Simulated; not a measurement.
# How C (Diamond, Fd-3m) expands on warming

How much does C (Diamond) expand with temperature?

Experimental results on record:
- volume expansion coefficient 3.5 1e-6/K and bulk modulus 442 GPa near room temperature (given in “High-Throughput Prediction of Finite-Temperature Properties using the Quasi-Harmonic Approximation”, 2016, arXiv:1603.06924)

Calculated with an electronic-structure code; DFT LDA, scalar-relativistic, plane waves, PAW, in the first sound run; inputs show where later runs differ.

Report form: the programs' logs are mostly left out.

**1. The structure**

It takes space group Fd-3m (No. 227, cubic). Conventional cell: a = 3.567 Å, b = 3.567 Å, c = 3.567 Å, α = 90.00°, β = 90.00°, γ = 90.00°. Nearest to C lie 4 C at 1.54 Å.

**2. Probe on a coarse mesh**

A cheap single point shows whether the cell is a metal or an insulator and how far it is from rest; that sets the k-mesh and the occupations of what follows.

File input.yaml:

```yaml
crystal:
  lattice:
    - [0.0, 1.78337, 1.78337]
    - [1.78337, 0.0, 1.78337]
    - [1.78337, 1.78337, 0.0]
  atoms:
    - { symbol: C, position: [0.0, 0.0, 0.0] }
    - { symbol: C, position: [0.25, 0.25, 0.25] }
kpoints:
  mp_grid: { grid: [8, 8, 8] }
hamiltonian:
  xc: lda
scf:
  occupations: { method: gaussian, width: 0.1 }
  lower_state_search: "off"
output:
  forces: true
  stress: true
  eigenvalues: true
```

The run is started by

```console
$ dft run input.yaml --threads 8 --pin off --max-ram 16384MiB --backend cpu --events-out ev --progress --plain --runs-dir out
```

Elapsed: 0.66 s, on 8 threads of Arm Neoverse V2, shared host; peak memory 0.22 GiB.

A gap read on the k-mesh alone can miss the band edges.

This step gave:

```
pressure          : -13.08 GPa
gap on the k-mesh : 4.104 eV
volume per atom   : 5.672 Å³/atom
```

The start is under -13 GPa at this level and looks like an insulator or semiconductor on this mesh.

**3. A loose first relaxation**

The start is far from rest, so a relaxation with loose thresholds first brings it near the minimum.

Edit input.yaml of step 2 so:

```diff
@@ -9,3 +9,3 @@
 kpoints:
-  mp_grid: { grid: [8, 8, 8] }
+  mp_grid: { grid: [10, 10, 10] }
 hamiltonian:
@@ -19 +19,6 @@
   eigenvalues: true
+relax:
+  adjacent_minimum: "off"
+  f_tol: 0.05
+  max_steps: 80
+  cell: { stress_tol: 0.5 }
```

The job ended after 0.63 s (8 threads; peak memory 0.24 GiB; 2.3 s of CPU time).

The steps of the relaxation:

| step | energy less that of the first step (eV) | largest force component (eV/Å) | pressure (GPa) | volume (Å³) |
| --- | --- | --- | --- | --- |
| 1 | 0.0000 | 0.0000 | -13.11 | 11.34 |
| 2 | -0.0133 | 0.0000 | -5.08 | 11.14 |
| 3 | -0.0162 | 0.0000 | 0.19 | 11.02 |
| 4* | -0.0141 | 0.0000 | -0.13 | 11.02 |

Relaxation steps marked * repeat the geometry before them on a plane-wave basis chosen anew for their cell, so energy and pressure can jump there.

Forces are held to the 48 operations that the run works with; a distortion that breaks them can't arise in this run.

| conventional cell, symmetrised | before | after | change |
| --- | --- | --- | --- |
| a (Å) | 3.567 | 3.532 | -1.0 % |
| b (Å) | 3.567 | 3.532 | -1.0 % |
| c (Å) | 3.567 | 3.532 | -1.0 % |
| volume (Å³/atom) | 5.67 | 5.51 | -2.9 % |

Final coordinates:

```xyz
2
Lattice="0.0000 1.7660 1.7660 1.7660 0.0000 1.7660 1.7660 1.7660 0.0000" Properties=species:S:1:pos:R:3 pbc="T T T"
C     0.0000    0.0000    0.0000
C     0.8830    0.8830    0.8830
```

Numbers from this step:

```yaml
pressure: -0.1325 GPa
gap_on_the_k_mesh: 4.206 eV
volume_per_atom: 5.508 Å³/atom
```

The relaxation ends with a pressure of -0.13 GPa.

**4. Finding the static equilibrium**

Phonons are second derivatives about a minimum, so cell and atoms are relaxed first, inside the symmetry of the start.

File input.yaml:

```yaml
crystal:
  lattice:
    - [0.0, 1.7660495862, 1.7660495862]
    - [1.7660495862, 0.0, 1.7660495862]
    - [1.7660495862, 1.7660495862, 0.0]
  atoms:
    - { symbol: C, position: [0.0, 0.0, 0.0] }
    - { symbol: C, position: [0.25, 0.25, 0.25] }
kpoints:
  mp_grid: { grid: [12, 12, 12] }
hamiltonian:
  xc: lda
scf:
  occupations: { method: gaussian, width: 0.02 }
  lower_state_search: "off"
output:
  forces: true
  stress: true
  eigenvalues: true
  write_density: true
  write_potential: true
  elf: true
  volumetric_format: npy
relax:
  adjacent_minimum: "off"
  f_tol: 0.005
  max_steps: 80
  cell: { stress_tol: 0.05 }
```

The job ended after 0.75 s (8 threads; peak memory 0.25 GiB; 3 s of CPU time).

Little changed from the start: no atom moved by 0.005 Å and no cell edge by 0.1 %.

Numbers from this step:

| Item | Value |
| --- | --- |
| pressure | -0.006235 GPa |
| gap on the k-mesh | 4.197 eV |
| volume per atom | 5.506 Å³/atom |

Valence density in the ac plane of a cell with a along [110], b along [-110] and c along [001] of the cube at fractional y = 0.000, with atoms of C within 0.2 Å of it. It is the smooth field of the valence electrons, not physical close to the nuclei.

Ten even steps from '_' (0.1 e/Å³) to '@' (1.9 e/Å³), each cell a mean:
```
__..--++==::____..--++==::__
..::**@@%%==....::**@@%%==..
==**@@@@@@##++==**@@@@@@##++
@@@@##**##%%@@@@@@##**##%%@@
@@##--::::++@@@@##--::::++@@
##==..____::**##==..____::**
::..________::::..________::
____________________________
____......________......____
```
Columns run along a (5.0 Å), rows up along c (3.5 Å), edges of the conventional cell, whose origin can differ from the input's. Atoms in or near the plane, at fractional coordinates: C at (0.00, 0.50), C at (0.50, 0.50), C at (0.25, 0.75), C at (0.75, 0.75).

Electrostatic potential energy in the ac plane of a cell with a along [110], b along [-110] and c along [001] of the cube at fractional y = 0.000, with atoms of C within 0.2 Å of it. With pseudopotentials it is smooth inside the atoms' cores, unlike the true potential.

Ten even steps from '0' (-62 eV) to '9' (15 eV), each cell a mean:
```
99867999986799
98402799840279
78402787840278
25766732576673
04899710489971
47999854799985
99999999999999
99999999999999
99999999999999
```
Columns run along a (5.0 Å; values clipped at the 3rd and 97th percentile), rows up along c (3.5 Å), edges of the conventional cell, whose origin can differ from the input's. Atoms in or near the plane, at fractional coordinates: C at (0.00, 0.50), C at (0.50, 0.50), C at (0.25, 0.75), C at (0.75, 0.75).

ELF in the ac plane of a cell with a along [110], b along [-110] and c along [001] of the cube at fractional y = 0.000, with atoms of C within 0.2 Å of it. It is the smooth field of the valence electrons, not physical close to the nuclei.

Ten even steps from '0' (0.03) to '9' (0.88), each cell a mean:
```
02565310256531
35523543552354
79725987972598
48978964897896
15645621564562
55301455530145
53000245300024
10000001000000
00132100013210
```
Columns run along a (5.0 Å), rows up along c (3.5 Å), edges of the conventional cell, whose origin can differ from the input's. Atoms in or near the plane, at fractional coordinates: C at (0.00, 0.50), C at (0.50, 0.50), C at (0.25, 0.75), C at (0.75, 0.75).

**5. Tight relaxation**

The relaxation is repeated with tighter thresholds on force and stress, since phonons are sensitive to what is left; a change of mesh or smearing in the input moves the cell too.

File input.yaml:

```yaml
crystal:
  lattice:
    - [0.0, 1.7658688076, 1.7658688076]
    - [1.7658688076, 0.0, 1.7658688076]
    - [1.7658688076, 1.7658688076, 0.0]
  atoms:
    - { symbol: C, position: [0.0, 0.0, 0.0] }
    - { symbol: C, position: [0.25, 0.25, 0.25] }
kpoints:
  mp_grid: { grid: [12, 12, 12] }
hamiltonian:
  xc: lda
scf:
  occupations: { method: fixed }
  lower_state_search: "off"
output:
  forces: true
  stress: true
  eigenvalues: true
relax:
  adjacent_minimum: "off"
  f_tol: 0.001
  max_steps: 60
  cell: { stress_tol: 0.01 }
```

The job ended after 0.4 s (8 threads; peak memory 0.24 GiB; 1.5 s of CPU time).

Little changed from the start: no atom moved by 0.005 Å and no cell edge by 0.1 %.

Numbers from this step:

| Quantity | Value |
| --- | --- |
| pressure | -0.006242 GPa |

The residual pressure is -0.0062 GPa, small enough for phonons.

**6. The quasi-harmonic study, functional LDA, q-mesh 3×3×3**

Thermal expansion follows from how the free energy of the vibrations (and of the electrons in a metal) changes with strain, so the program makes strained cells, their phonons and a fit in one run.

input.yaml, the sections that differ from step 5:

```yaml
output:
  eigenvalues: true
phonons:
  method: dfpt
  qmesh: [3, 3, 3]
  temperatures: { t_max: 1200.0, t_step: 50 }
  thermal_expansion: {}
# crystal, kpoints, hamiltonian, scf: as in step 5
# relax: removed
```

Elapsed: 23 s, on 8 threads; peak memory 0.52 GiB.

This step gave:

| Property | Result |
| --- | --- |
| pressure | 0.07376 GPa |
| gap on the k-mesh | 4.205 eV |
| volume expansion coefficient at 298 K | 3.001 1e-6/K |
| C_P at 298 K | 6.196 J/mol-atom/K |
| entropy at 298 K | 2.422 J/mol-atom/K |
| isothermal bulk modulus at 298 K | 455.6 GPa |
| Grüneisen parameter at 298 K | 0.7408 |
| volume at 298 K | 5.570 Å³/atom |
| principal linear expansion coefficients at 298 K | 1, 1, 1 1e-6/K |

Strained cells of the study; zero-point energy where phonons were solved; the pressures are stresses at a fixed cutoff and can carry an offset from the finite basis. Expansion cells, by row:

| cell | \|a\| (Å) | \|b\| (Å) | \|c\| (Å) | V (Å³/atom) | E - E_lowest (meV/atom) | pressure, compression positive (GPa) | gap (eV) | zero-point energy (meV/atom) |
| --- | --- | --- | --- | --- | --- | --- | --- | --- |
| 1 | 2.497 | 2.497 | 2.497 | 5.506 | 0.003 | -0.028 | 4.205 | - |
| 2 | 2.517 | 2.517 | 2.517 | 5.64 | 4.485 | -10.73 | 4.145 | - |
| 3 | 2.478 | 2.478 | 2.478 | 5.376 | 4.719 | 11.65 | 4.265 | - |
| 4 | 2.498 | 2.498 | 2.498 | 5.508 | 0 | -0.17 | 4.204 | 183.7 |
| 5 | 2.51 | 2.51 | 2.51 | 5.591 | 1.828 | -6.974 | 4.166 | 181 |
| 6 | 2.505 | 2.505 | 2.505 | 5.56 | 0.735 | -4.481 | 4.18 | 182 |
| 7 | 2.521 | 2.521 | 2.521 | 5.665 | 6.341 | -12.66 | 4.133 | 178.7 |
| 8 | 2.473 | 2.473 | 2.473 | 5.346 | 7.245 | 14.59 | 4.28 | - |
| 9 | 2.485 | 2.485 | 2.485 | 5.426 | 1.791 | 7.007 | 4.242 | - |
| 10 | 2.533 | 2.533 | 2.533 | 5.746 | 14.1 | -18.43 | 4.099 | - |

Quasi-harmonic; a, b, c are the run's own cell vectors. Expansion, by row:

| T (K) | a (Å) | b (Å) | c (Å) | alpha (deg) | beta (deg) | gamma (deg) | cell volume (Å³/cell) | alpha_a (1e-6/K) | alpha_b (1e-6/K) | alpha_c (1e-6/K) | alpha_V (1e-6/K) | C_P (J/mol-atom/K) | C_V (J/mol-atom/K) | S (J/mol-atom/K) | B_T (GPa) | B_S (GPa) | Grueneisen | extrapolation | fit error (1e-6/K) |
| --- | --- | --- | --- | --- | --- | --- | --- | --- | --- | --- | --- | --- | --- | --- | --- | --- | --- | --- | --- |
| 0 | 2.507 | 2.507 | 2.507 | 60 | 60 | 60 | 11.14 | 0 | 0 | 0 | 0 | 0 | 0 | 0 | 456.3 | 456.3 | - | 0 | 0 |
| 50 | 2.507 | 2.507 | 2.507 | 60 | 60 | 60 | 11.14 | 0 | 0 | 0 | 0.01 | 0.027 | 0.027 | 0.008 | 456.3 | 456.3 | 0.582 | 0 | 0 |
| 100 | 2.507 | 2.507 | 2.507 | 60 | 60 | 60 | 11.14 | 0.03 | 0.03 | 0.03 | 0.1 | 0.267 | 0.267 | 0.079 | 456.3 | 456.3 | 0.565 | 0 | 0 |
| 150 | 2.507 | 2.507 | 2.507 | 60 | 60 | 60 | 11.14 | 0.13 | 0.13 | 0.13 | 0.39 | 1.035 | 1.035 | 0.312 | 456.3 | 456.3 | 0.578 | 0 | 0 |
| 200 | 2.507 | 2.507 | 2.507 | 60 | 60 | 60 | 11.14 | 0.33 | 0.33 | 0.33 | 0.99 | 2.407 | 2.407 | 0.784 | 456.1 | 456.2 | 0.632 | 0 | 0 |
| 250 | 2.507 | 2.507 | 2.507 | 60 | 60 | 60 | 11.14 | 0.64 | 0.64 | 0.64 | 1.91 | 4.229 | 4.227 | 1.511 | 455.9 | 456.1 | 0.692 | 0 | 0 |
| 298.1 | 2.507 | 2.507 | 2.507 | 60 | 60 | 60 | 11.14 | 1 | 1 | 1 | 3 | 6.196 | 6.192 | 2.422 | 455.6 | 455.9 | 0.741 | 0 | 0 |
| 300 | 2.507 | 2.507 | 2.507 | 60 | 60 | 60 | 11.14 | 1.02 | 1.02 | 1.02 | 3.05 | 6.273 | 6.269 | 2.461 | 455.6 | 455.9 | 0.742 | 0 | 0 |
| 350 | 2.507 | 2.507 | 2.507 | 60 | 60 | 60 | 11.14 | 1.42 | 1.42 | 1.42 | 4.26 | 8.335 | 8.326 | 3.583 | 455.1 | 455.6 | 0.78 | 0 | 0 |
| 400 | 2.507 | 2.507 | 2.507 | 60 | 60 | 60 | 11.15 | 1.81 | 1.81 | 1.81 | 5.44 | 10.28 | 10.26 | 4.825 | 454.4 | 455.2 | 0.808 | 0 | 0 |
| 450 | 2.508 | 2.508 | 2.508 | 60 | 60 | 60 | 11.15 | 2.18 | 2.18 | 2.18 | 6.54 | 12.04 | 12.01 | 6.14 | 453.7 | 454.8 | 0.829 | 0 | 0.01 |
| 500 | 2.508 | 2.508 | 2.508 | 60 | 60 | 60 | 11.15 | 2.51 | 2.51 | 2.51 | 7.53 | 13.6 | 13.55 | 7.491 | 452.9 | 454.3 | 0.844 | 0 | 0.01 |
| 550 | 2.508 | 2.508 | 2.508 | 60 | 60 | 60 | 11.16 | 2.8 | 2.8 | 2.8 | 8.4 | 14.95 | 14.89 | 8.851 | 452 | 453.8 | 0.856 | 0 | 0.01 |
| 600 | 2.509 | 2.509 | 2.509 | 60 | 60 | 60 | 11.16 | 3.05 | 3.05 | 3.05 | 9.16 | 16.12 | 16.04 | 10.2 | 451.1 | 453.2 | 0.866 | 0 | 0.01 |
| 650 | 2.509 | 2.509 | 2.509 | 60 | 60 | 60 | 11.17 | 3.28 | 3.28 | 3.28 | 9.83 | 17.13 | 17.04 | 11.54 | 450.1 | 452.6 | 0.873 | 0 | 0.01 |
| 700 | 2.509 | 2.509 | 2.509 | 60 | 60 | 60 | 11.17 | 3.47 | 3.47 | 3.47 | 10.41 | 18 | 17.89 | 12.84 | 449.1 | 452 | 0.879 | 0 | 0 |
| 750 | 2.51 | 2.51 | 2.51 | 60 | 60 | 60 | 11.18 | 3.64 | 3.64 | 3.64 | 10.92 | 18.76 | 18.63 | 14.11 | 448.1 | 451.3 | 0.884 | 0 | 0 |
| 800 | 2.51 | 2.51 | 2.51 | 60 | 60 | 60 | 11.19 | 3.79 | 3.79 | 3.79 | 11.37 | 19.42 | 19.26 | 15.34 | 447 | 450.6 | 0.889 | 0 | 0 |
| 850 | 2.511 | 2.511 | 2.511 | 60 | 60 | 60 | 11.19 | 3.92 | 3.92 | 3.92 | 11.76 | 19.99 | 19.81 | 16.53 | 445.9 | 449.9 | 0.892 | 0 | 0 |
| 900 | 2.511 | 2.511 | 2.511 | 60 | 60 | 60 | 11.2 | 4.04 | 4.04 | 4.04 | 12.11 | 20.49 | 20.29 | 17.69 | 444.8 | 449.2 | 0.895 | 0 | 0 |
| 950 | 2.512 | 2.512 | 2.512 | 60 | 60 | 60 | 11.21 | 4.14 | 4.14 | 4.14 | 12.42 | 20.93 | 20.71 | 18.81 | 443.8 | 448.4 | 0.898 | 0 | 0.01 |
| 1000 | 2.512 | 2.512 | 2.512 | 60 | 60 | 60 | 11.21 | 4.23 | 4.23 | 4.23 | 12.7 | 21.32 | 21.08 | 19.89 | 442.6 | 447.7 | 0.9 | 0 | 0.01 |
| 1050 | 2.513 | 2.513 | 2.513 | 60 | 60 | 60 | 11.22 | 4.32 | 4.32 | 4.32 | 12.95 | 21.67 | 21.41 | 20.94 | 441.5 | 446.9 | 0.902 | 0 | 0.01 |
| 1100 | 2.513 | 2.513 | 2.513 | 60 | 60 | 60 | 11.23 | 4.39 | 4.39 | 4.39 | 13.18 | 21.98 | 21.69 | 21.96 | 440.4 | 446.2 | 0.904 | 0 | 0.02 |
| 1150 | 2.514 | 2.514 | 2.514 | 60 | 60 | 60 | 11.23 | 4.46 | 4.46 | 4.46 | 13.38 | 22.25 | 21.95 | 22.94 | 439.3 | 445.4 | 0.906 | 0 | 0.02 |
| 1200 | 2.514 | 2.514 | 2.514 | 60 | 60 | 60 | 11.24 | 4.52 | 4.52 | 4.52 | 13.57 | 22.5 | 22.18 | 23.89 | 438.1 | 444.6 | 0.908 | 0 | 0.02 |

The expansion coefficient by temperature; values in 1e-6/K:

| temperature (K) | volume | principal 1 |
| --- | --- | --- |
| 0 | 0 | 0 |
| 50 | 0.01 | 0 |
| 100 | 0.1 | 0.03 |
| 200 | 0.99 | 0.33 |
| 250 | 1.91 | 0.64 |
| 298 | 3 | 1 |
| 300 | 3.05 | 1.02 |
| 350 | 4.26 | 1.42 |
| 450 | 6.54 | 2.18 |
| 500 | 7.53 | 2.51 |
| 550 | 8.4 | 2.8 |
| 600 | 9.16 | 3.05 |
| 650 | 9.83 | 3.28 |
| 700 | 10.4 | 3.47 |
| 800 | 11.4 | 3.79 |
| 850 | 11.8 | 3.92 |
| 900 | 12.1 | 4.04 |
| 950 | 12.4 | 4.14 |
| 1000 | 12.7 | 4.23 |
| 1100 | 13.2 | 4.39 |
| 1150 | 13.4 | 4.46 |
| 1200 | 13.6 | 4.52 |

At 298 K the volume expansion is 3.00 × 10⁻⁶/K and B_T is 456 GPa. The q-mesh is coarse, so this is a first estimate. The program raised the cutoff to 487.2 eV by itself: with no cutoff typed, the study takes about 1.16 times the default for its relaxations and scales it with the volume for the phonons.

(Part 1 of 2 ends here.)

[Logs are printed without paths, hosts, clocks, repeated set-up lines and the standing remarks that a program may print on its own settings, such as how far it seeks lower states.]

[Hosts, paths, dates, database ids (printed as entryN), source tags and the programs' standing remarks are cut or masked in the printed files.]

[A step with changed settings may run another functional than the one named; its input shows which.]
